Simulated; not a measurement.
## C2/c (COD entry) CaAlF5, displaced supercell (56 atoms): cost and accuracy of settings

One fixed geometry of C2/c (COD entry) CaAlF5, displaced supercell (56 atoms) is solved on a ladder of settings. A setting counts as converged where the r.m.s. difference of forces stays under 1 % of the r.m.s. force.

Calculated with an electronic-structure code; Kohn-Sham DFT, PBE, PAW (set soft_2), plane waves.

Report form: the programs' logs are mostly left out.

### 1. Starting point

The cell holds 56 atoms: 8 Ca, 8 Al and 40 F. Cell: a = 8.712 Å, b = 12.634 Å, c = 7.349 Å, α = 90.0°, β = 115.0°, γ = 90.0°. It derives from CaAlF5 (C2/c, COD entry), repeated 1×2×1. C2/c (COD entry) CaAlF5 (cell 8.712, 6.317, 7.349, 90, 115, 90), 1 x 2 x 1 conventional cells; every coordinate displaced by a Gaussian of 0.03 Å.

### 2. Plane-wave single point

This run is the reference for what follows, at a cutoff of 420 eV.

input.yaml reads:

```yaml
crystal:
  lattice:
    - [8.712, 0.0, 0.0]
    - [0.0, 12.634, 0.0]
    - [-3.11047, 0.0, 6.65829]
  atoms:
    - { symbol: Ca, position: [0.9968, 0.27247, 0.74443] }
    - { symbol: Ca, position: [0.49892, 0.02156, 0.75356] }
    - { symbol: Ca, position: [0.00468, 0.2301, 0.24973] }
    - { symbol: Ca, position: [0.50189, 0.47878, 0.24895] }
    - { symbol: Al, position: [0.0023, 0.00171, 0.49907] }
    - { symbol: Al, position: [0.99658, 0.99829, 0.00118] }
    - { symbol: Al, position: [0.49332, 0.24832, 0.49465] }
    - { symbol: Al, position: [0.49928, 0.25248, 0.99645] }
[... 44 atom lines left out ...]
    - { symbol: F, position: [0.72394, 0.75959, 0.62104] }
    - { symbol: F, position: [0.27798, 0.75747, 0.88667] }
    - { symbol: F, position: [0.22169, 0.50797, 0.61267] }
    - { symbol: F, position: [0.77299, 0.51225, 0.87691] }
kpoints:
  mp_grid: { grid: [1, 1, 2] }
hamiltonian:
  xc: pbe
scf:
  occupations: { method: fixed }
output:
  forces: true
  stress: true
  populations: true
  dos:
    method: { smearing: { sigma: 0.15 } }
    de: 0.1
    projected: { site_lists: { Al: [Al], Ca: [Ca], F: [F] } }
  eigenvalues: true
  write_density: true
  write_potential: true
  volumetric_format: npy
  elf: true
```

Run with:

```sh
$ dft run input.yaml --threads 4 --pin off --max-ram 8192MiB --backend cpu --events-out ev --progress --plain --runs-dir out
```

Elapsed: 35 s, on 4 threads of AMD EPYC 7571, shared host; peak memory 1.8 GiB.

Read from the output:

```yaml
free_energy: -51264.8760 eV
free_energy_per_atom: -915.4442 eV/atom
scf_cycles: 8
pressure: 4.74 GPa
r_m_s_force_component: 0.5873 eV/Å
longest_force: 2.338 eV/Å
fermi_energy: 1.676 eV
spacing_of_highest_filled_and_lowest_empty_level: 7.048 eV
spilling_of_the_projection: 0.006491
```

The r.m.s. force component of 0.59 eV/Å and the pressure of 4.7 GPa set the scale for the differences below.

### 3. Cutoff 300 eV

The basis is cut, and this run measures the price in accuracy. It goes from 420 to 300 eV.

input.yaml, the sections that differ from step 2:

```yaml
output:
  forces: true
  stress: true
  populations: true
  dos:
    method: { smearing: { sigma: 0.1 } }
    de: 0.1
    projected: { site_lists: { Al: [Al], Ca: [Ca], F: [F] } }
  eigenvalues: true
basis:
  ecutwfc: "300 eV"
# crystal, kpoints, hamiltonian, scf: as in step 2
```

Run time: 21 s. Hardware: 4 threads; peak memory 1.3 GiB; 73 s of CPU time.

The program notes that the cutoff lies under the one recommended for these potentials.

Forces differ from the reference by 37 meV/Å r.m.s., 6.3 % of their size, far over a tolerance of 1 %; the energy by +454 meV/atom, the pressure by -0.45 GPa and the gap by -0.014 eV. The setting is coarser than the default on purpose.

### 4. Functional LDA

LDA has no gradient correction and tends to overbind.

This step: Kohn-Sham DFT, LDA, PAW (set soft_2), plane waves.

input.yaml, the sections that differ from step 3:

```yaml
hamiltonian:
  xc: lda
output:
  forces: true
  stress: true
  populations: true
  dos:
    method: { smearing: { sigma: 0.08 } }
    de: 0.1
    projected: { site_lists: { Al: [Al], Ca: [Ca], F: [F] } }
  eigenvalues: true
# crystal, kpoints, scf: as in step 3
# basis: removed
```

It took 31 s on 4 threads; peak memory 1.8 GiB.

Forces differ from the reference by 112 meV/Å r.m.s., 19 % of their size; the pressure by -8.0 GPa and the gap by -0.34 eV.

### 5. Support functions medium

With localised support functions most steps grow linearly with size, though the diagonalisation grows faster unless the density matrix is cut; this run measures error and cost at this size. The level medium gives here a grid of 54×72×48 points and a radius of 3.65 Å. Besides, the program derives a nominal cutoff of 631 eV for this run, against the reference's 420.

This step: Kohn-Sham DFT, PBE, PAW (set soft_2), localised support functions (medium).

input.yaml, the sections that differ from step 4:

```yaml
hamiltonian:
  xc: pbe
scf:
  occupations: { method: fixed }
  eigensolver: { kind: { support_functions: { accuracy: medium } } }
  max_iter: 150
output:
  forces: true
  stress: true
  eigenvalues: true
# crystal, kpoints: as in step 4
```

Elapsed: 5.9 min, on 4 threads; peak memory 2.2 GiB; 23 min of CPU time.

The program notes that the band table was not solved further than the SCF left it and it switched symmetry off.

Keys that differ from the reference: support_functions.accuracy = "medium" and scf.max_iter = 150.

Forces differ from the reference by 0.92 meV/Å r.m.s., 0.16 % of their size, well within a tolerance of 1 %; the energy by -5.8 meV/atom. It took 5.9 min and 13 cycles; the reference's time can't be set against it, since the two runs asked for unlike analyses.

### 6. Functional HSE06

HSE06 mixes in a quarter of exact exchange at short range, which counters self-interaction, at a higher cost.

This step: Kohn-Sham DFT, HSE06, PAW (set soft_2), plane waves.

input.yaml, the sections that differ from step 5:

```yaml
hamiltonian:
  xc: hse06
scf:
  occupations: { method: fixed }
output:
  forces: true
  stress: true
  populations: true
  dos:
    method: { smearing: { sigma: 0.1 } }
    de: 0.1
    projected: { site_lists: { Al: [Al], Ca: [Ca], F: [F] } }
  eigenvalues: true
# crystal, kpoints: as in step 5
```

Wall time 13 min (4 threads); peak memory 3.7 GiB.

The program notes that the exchange threshold is loose for the stress and the SCF threshold is loose for the stress.

Forces differ from the reference by 141 meV/Å r.m.s., 24 % of their size; the pressure by -3.1 GPa and the gap by +2.2 eV. It took 13 min and 18 cycles; the reference's time can't be set against it, since the two runs asked for unlike analyses.

The run gave:

- free energy: -51270.7653 eV
- free energy per atom: -915.5494 eV/atom
- SCF cycles: 18
- pressure: 1.669 GPa
- r.m.s. force component: 0.5456 eV/Å
- longest force: 2.13 eV/Å
- Fermi energy: -0.03485 eV
- gap (highest filled to lowest empty level): 9.246 eV
- spilling of the projection: 0.00577

Length of the force by element and coordination:

```tsv
element	coordination	atoms	mean length of the force (eV/Å)	spread	least	most
Al	all	8	1.37	0.478	0.510	2.13
Ca	all	8	0.569	0.284	0.104	0.874
F	all	40	0.74	0.446	0.176	1.96
F	2	16	0.800	0.493	0.176	1.96
F	3	24	0.700	0.407	0.236	1.66
```

Löwdin charges by element and coordination (they lack the spilled electrons, 0.040 e an atom on average):

```tsv
element	coordination	atoms	mean charge (e)	spread	least	most
Al	all	8	1.51	0.0029	1.51	1.52
Ca	all	8	1.82	7.0e-4	1.82	1.83
F	all	40	-0.613	0.0435	-0.643	-0.516
F	2	16	-0.631	0.0052	-0.639	-0.623
F	3	24	-0.600	0.0524	-0.643	-0.516
```

States in the cell by windows of 1 eV, zero at the Fermi level; the larger projections on atomic orbitals stand beside the total:

```tsv
from (eV)	to (eV)	total	F p
-14	-7	0.0	0.0
-7	-6	1.8	1.5
-6	-5	11.3	9.5
-5	-4	11.6	10.2
-4	-3	44.8	41.5
-3	-2	55.8	54.0
-2	-1	67.6	66.4
-1	0	45.8	45.3
0	1	1.3	1.3
1	5	0.0	0.0
```

With fixed occupations the program's Fermi level is the highest filled level; weight inside the gap is the broadening of levels at its edges.

Between -26 and -14 eV lie 128 more states.

The stored curve holds about 368 of the 384 electrons; the rest, give or take the few that broadening carries across the Fermi level, lie in deeper levels below its range.

The levels nearest the highest filled one (over half full), pooled over k-points and spins:

```tsv
level less the highest filled one (eV)	occupation
-0.191	2
-0.127	2
-0.112	2
-0.0486	2
-0.0142	2
0	2
9.25	0
10.5	0
10.5	0
10.7	0
10.7	0
11.1	0
```

### 7. Cost against change

Each row is set against the plane-wave reference (Kohn-Sham DFT, PBE, PAW (set soft_2), plane waves; r.m.s. force component 0.587 eV/Å). Energies are set beside the reference only for runs with its functional, potentials and electron count. The program adds a Pulay correction for the finite basis to its stress, so pressure follows the cutoff otherwise than in a code without one. Times are for 4 threads of AMD EPYC 7571, shared host. The reference's time includes the DOS, ELF and grids, which some other runs skip.

```tsv
run	Δ force, r.m.s. (meV/Å)	share of r.m.s. force (%)	Δ energy (meV/atom)	Δ pressure (GPa)	Δ gap (eV)	cycles	time	host memory (GiB)
reference	-	-	-	-	-	8	35 s	1.8
cutoff 300 eV	37	6.3	454	-0.452	-0.0137	9	21 s	1.3
functional LDA	112	19.0	-	-7.96	-0.339	8	31 s	1.8
support functions medium	0.922	0.157	-5.76	0.0042	-3.0e-4	13	5.9 min	2.2
functional HSE06	141	24.0	-	-3.07	2.20	18	13 min	3.7
```

### 8. What the reference run shows

With the settings judged, the reference run is read for its physics.

Neighbours are counted within 2.33 Å (F-Al), 2.93 Å (F-Ca).

Length of the force by element and coordination:

```tsv
element	coordination	atoms	mean length of the force (eV/Å)	spread	least	most
Al	all	8	1.39	0.482	0.511	2.16
Ca	all	8	0.559	0.283	0.0964	0.871
F	all	40	0.807	0.535	0.0839	2.34
F	2	16	0.849	0.615	0.192	2.34
F	3	24	0.779	0.472	0.0839	1.97
```

Löwdin charges by element and coordination (they lack the spilled electrons, 0.045 e an atom on average):

```tsv
element	coordination	atoms	mean charge (e)	spread	least	most
Al	all	8	1.45	0.0024	1.45	1.45
Ca	all	8	1.81	7.0e-4	1.81	1.81
F	all	40	-0.590	0.0437	-0.620	-0.494
F	2	16	-0.609	0.0046	-0.616	-0.601
F	3	24	-0.577	0.0525	-0.620	-0.494
```

States in the cell by windows of 1 eV, zero at the Fermi level; the larger projections on atomic orbitals stand beside the total:

```tsv
from (eV)	to (eV)	total	F p
-10	-7	0.0	0.0
-7	-6	0.9	0.8
-6	-5	11.1	9.2
-5	-4	11.1	9.6
-4	-3	43.1	39.6
-3	-2	59.1	56.9
-2	-1	66.9	65.5
-1	0	46.4	45.9
0	1	1.4	1.4
1	5	0.0	0.0
```

With fixed occupations the program's Fermi level is the highest filled level; weight inside the gap is the broadening of levels at its edges.

Between -26 and -10 eV lie 128 more states.

The stored curve holds about 368 of the 384 electrons; the rest, give or take the few that broadening carries across the Fermi level, lie in deeper levels below its range.

The levels nearest the highest filled one (over half full), pooled over k-points and spins:

```tsv
level less the highest filled one (eV)	occupation
-0.183	2
-0.117	2
-0.102	2
-0.0425	2
-0.0143	2
0	2
7.05	0
8.25	0
8.31	0
8.36	0
8.43	0
8.49	0
```

Valence density in the bc plane at fractional x = 0.002, with atoms of Ca and Al and F within 0.2 Å of it. It is the smooth field of the valence electrons, not physical close to the nuclei.

Ten even steps from '0' (0 e/Å³) to '9' (12 e/Å³), each cell a mean:
```
000169300000220000000169400000121000
000023100000000000000035200000000000
000000000000000000000001000000000000
200000001231000024100000001331000024
400000002553000169400000002552000169
300000002442000146200000002442000146
000000000110000001000000000110000001
000011000000000000000012100000000000
000157200000110000000157300000110000
000168300001462000000158400001462000
000023100001793000000013100001693000
000000000001341000000000000000341000
000000000000000000000000000000000000
242000023200000000342000023200000000
695000135410000001694000145410000001
463000134310000000352000134310000000
110000012100000000010000011100000000
000000000000110000000000000000110000
000011000002661000000000000001573000
000146200002872000000034200001693000
```
Columns run along b (12.6 Å), rows up along c (7.3 Å). Atoms in or near the plane, at fractional coordinates: Ca at (0.27, 0.74), Ca at (0.23, 0.25), Al at (0.00, 0.50), Al at (0.00, 0.00), F at (0.47, 0.75), F at (0.03, 0.25), F at (0.36, 0.47), F at (0.35, 0.03), F at (0.14, 0.52), F at (0.14, 0.98), Ca at (0.77, 0.75), Ca at (0.73, 0.25), Al at (0.50, 0.51), Al at (0.50, 0.00) and more.

Electrostatic potential energy in the bc plane at fractional x = 0.002, with atoms of Ca and Al and F within 0.2 Å of it. With pseudopotentials it is smooth inside the atoms' cores, unlike the true potential.

Ten even steps from '0' (-48 eV) to '9' (8 eV), each cell a mean:
```
767511389998448867766511289998546767
668844699889999876667732488889999876
889999987667899987789987887557899987
599999974113799842599999973014799843
289999962001689610289999861002699621
489999972001689721489999862002799731
899999986335799975789999985336899976
678966898778999876678965798788999987
767621499999778866767621389999768866
876511499997224767876621389997224767
866754799995113767767854699996113767
667999998897336876668999988898436876
778999865689889998778999865689999998
425998620258999998324998510158999998
112898400037999996112898400037999997
214898510048999998324898510048999998
668998743478999998768998753478999998
678999887888668987678999887888658986
767876899995115866667888999997213766
876622499994114767876732599996212668
```
Columns run along b (12.6 Å; values clipped at the 3rd and 97th percentile), rows up along c (7.3 Å). Atoms in or near the plane, at fractional coordinates: Ca at (0.27, 0.74), Ca at (0.23, 0.25), Al at (0.00, 0.50), Al at (0.00, 0.00), F at (0.47, 0.75), F at (0.03, 0.25), F at (0.36, 0.47), F at (0.35, 0.03), F at (0.14, 0.52), F at (0.14, 0.98), Ca at (0.77, 0.75), Ca at (0.73, 0.25), Al at (0.50, 0.51), Al at (0.50, 0.00) and more.

Mean Löwdin charges: Al +1.45, Ca +1.81, F -0.59 e (they miss 0.65 % of the electrons, so they add up to more than the cell's charge).

### 9. Distances and neighbours

These statistics describe the geometry on which the runs were made.

Density 2.94 g/cm³, 13.09 Å³ an atom.

Pair distribution functions g(r), in bins of 0.2 Å:

```tsv
r (Å)	total	F-F	F-Al	F-Ca	Al-Al	Al-Ca	Ca-Ca
1.60	0.20	0.00	0.97	0.00	0.00	0.00	0.00
1.80	2.29	0.00	11.20	0.00	0.00	0.00	0.00
2.00	0.25	0.00	1.23	0.00	0.00	0.00	0.00
2.20	0.98	0.00	0.00	4.79	0.00	0.00	0.00
2.40	1.54	1.45	0.00	3.92	0.00	0.00	0.00
2.60	2.08	3.73	0.00	0.85	0.00	0.00	0.00
2.80	0.29	0.56	0.00	0.00	0.00	0.00	0.00
3.00	0.32	0.63	0.00	0.00	0.00	0.00	0.00
3.20	0.77	1.50	0.00	0.00	0.00	0.00	0.00
3.40	0.81	1.10	0.00	0.00	0.00	6.20	0.00
3.60	0.71	1.15	0.00	0.00	4.11	0.00	2.04
3.80	1.06	0.57	0.74	1.77	1.29	3.96	3.23
4.00	0.89	0.36	1.51	0.81	0.00	5.53	0.00
4.20	1.68	1.30	2.90	2.04	0.00	0.00	0.00
4.40	1.91	1.10	2.52	4.07	0.00	0.00	0.00
4.60	0.83	0.81	1.96	0.09	0.00	0.00	0.00
4.80	0.66	0.45	1.19	0.91	0.00	0.00	0.00
5.00	0.52	0.58	0.04	0.89	0.00	0.00	1.77
5.20	0.68	1.11	0.30	0.03	0.00	0.16	2.02
5.40	1.85	2.16	0.35	0.94	10.05	4.84	4.06
5.60	0.94	1.05	0.61	1.23	0.00	0.00	1.42
5.80	0.90	1.21	0.19	1.12	0.00	0.00	0.83
6.00	0.82	0.89	1.05	0.73	0.00	0.00	0.00
6.20	0.89	1.05	0.91	0.33	0.93	1.88	0.69
6.40	1.23	1.56	1.16	0.53	0.90	1.09	1.13
6.60	0.90	0.49	2.23	0.86	0.00	0.64	0.00
6.80	1.10	0.18	2.58	2.21	0.00	0.00	1.36
7.00	0.65	0.58	0.65	1.05	0.00	0.00	0.19
```

Bonds by pair of elements; cutoffs follow the first minimum of g(r), held within bounds set by covalent radii, and pairs that aren't listed don't count as bonded:

```tsv
pair A-B	cutoff (Å)	bonds	mean length (Å)	spread (Å)	shortest (Å)	B about A	A about B
F-Al	2.33	48	1.81	0.065	1.67	1.2	6
F-Ca	2.93	56	2.32	0.11	2.11	1.4	7
```

How many atoms have how many bonded neighbours:

```tsv
element	mean	2	3	6	7
Al	6	0	0	8	0
Ca	7	0	0	0	8
F	2.6	16	24	0	0
```

For some of the pairs, g(r) has its first main peak near 2.55 Å (F-F), 1.80 Å (F-Al), 2.28 Å (F-Ca), 3.67 Å (Al-Al) and 3.72 Å (Ca-Ca). By these cutoffs all Al atoms have 6, all Ca atoms have 7 and 60 % of F atoms have 3 bonded neighbours.

The surroundings of F50, which bears the longest force, nearest first, numbered as they follow in the input and with coordinates relative to it.

```tsv
atom	x	y	z	distance (Å)	bonds	Löwdin charge (e)	Fx	Fy	Fz (eV/Å)
F50	0.00	0.00	0.00	0.00	2	-0.60	2.18	0.06	0.85
Al36	-1.47	0.13	-0.78	1.67	6	1.45	-1.89	0.57	-0.87
Ca31	2.03	-0.10	0.90	2.22	7	1.81	0.30	0.16	0.07
F44	-1.67	-1.61	-0.54	2.38	3	-0.61	-0.21	-1.10	-0.15
F40	-2.28	0.60	0.85	2.51	3	-0.51	-0.28	-0.37	0.99
F48	-1.35	1.92	-0.91	2.51	3	-0.62	0.45	0.45	-0.62
F38	-0.72	-0.26	-2.46	2.57	3	-0.50	-0.14	0.06	0.27
F42	2.70	1.56	-0.58	3.17	3	-0.61	-0.36	-1.44	0.24
F41	1.46	1.54	2.40	3.21	3	-0.62	0.14	-0.87	-0.15
F45	1.14	-1.21	2.75	3.21	3	-0.62	-0.28	0.31	0.11
```

The column of bonds counts only the pairs F-Al within 2.33 Å, F-Ca within 2.93 Å; other neighbours, such as metal atoms beside each other in a compound, aren't counted, and periodic images can show an atom twice.

### 10. Results

```
free energy per atom                             : -915.4442 eV/atom
density                                          : 2.937 g/cm³
pressure                                         : 4.74 GPa
r.m.s. force component                           : 0.5873 eV/Å
gap (highest filled to lowest empty level) : 7.048 eV
wall time of the 5 DFT runs                      : 21 min
```

No finished run tests a higher cutoff or a denser k-mesh on its own, so convergence there is open. Of the numerical variants, support functions medium (0.16 %) stays within 1 % of the reference; cutoff 300 eV (6.3 %) lies over 1 %. Among the changes of functional, dispersion, potentials or spin set against this reference, functional HSE06 moves the forces most, by 141 meV/Å r.m.s. (24 %). At 56 atoms the run with support functions medium takes roughly 10 times the time of plane waves (whose run also made extra analyses, so the like-for-like ratio is larger), in 13 SCF cycles against 8. In energy the support functions at preset levels lie below plane waves at 420 eV. Their grid holds more waves than that cutoff, so part of the difference is likely the reference's own basis error. The gap changes by +2.20 eV with HSE06.

The highest filled and lowest empty levels differ by 7.05 eV on the run's k-points; the mesh holds the band edges only if they fold onto it, so the gap at this level can be narrower or closed, while semilocal functionals tend to narrow gaps against experiment. With the cutoffs above, all Al atoms have 6, all Ca atoms have 7 and 60 % of F atoms have 3 bonded neighbours.

Caveats: The geometry starts from published positions, was displaced at random and isn't relaxed at this level: its force components are 0.59 eV/Å r.m.s. The pressure of 4.7 GPa belongs to a cell and atoms that aren't relaxed at this level.

[Logs are printed without paths, hosts, clocks, repeated set-up lines and the standing remarks that a program may print on its own settings, such as how far it seeks lower states.]

[Hosts, paths, dates, database ids (printed as entryN), source tags and the programs' standing remarks are cut or masked in the printed files.]
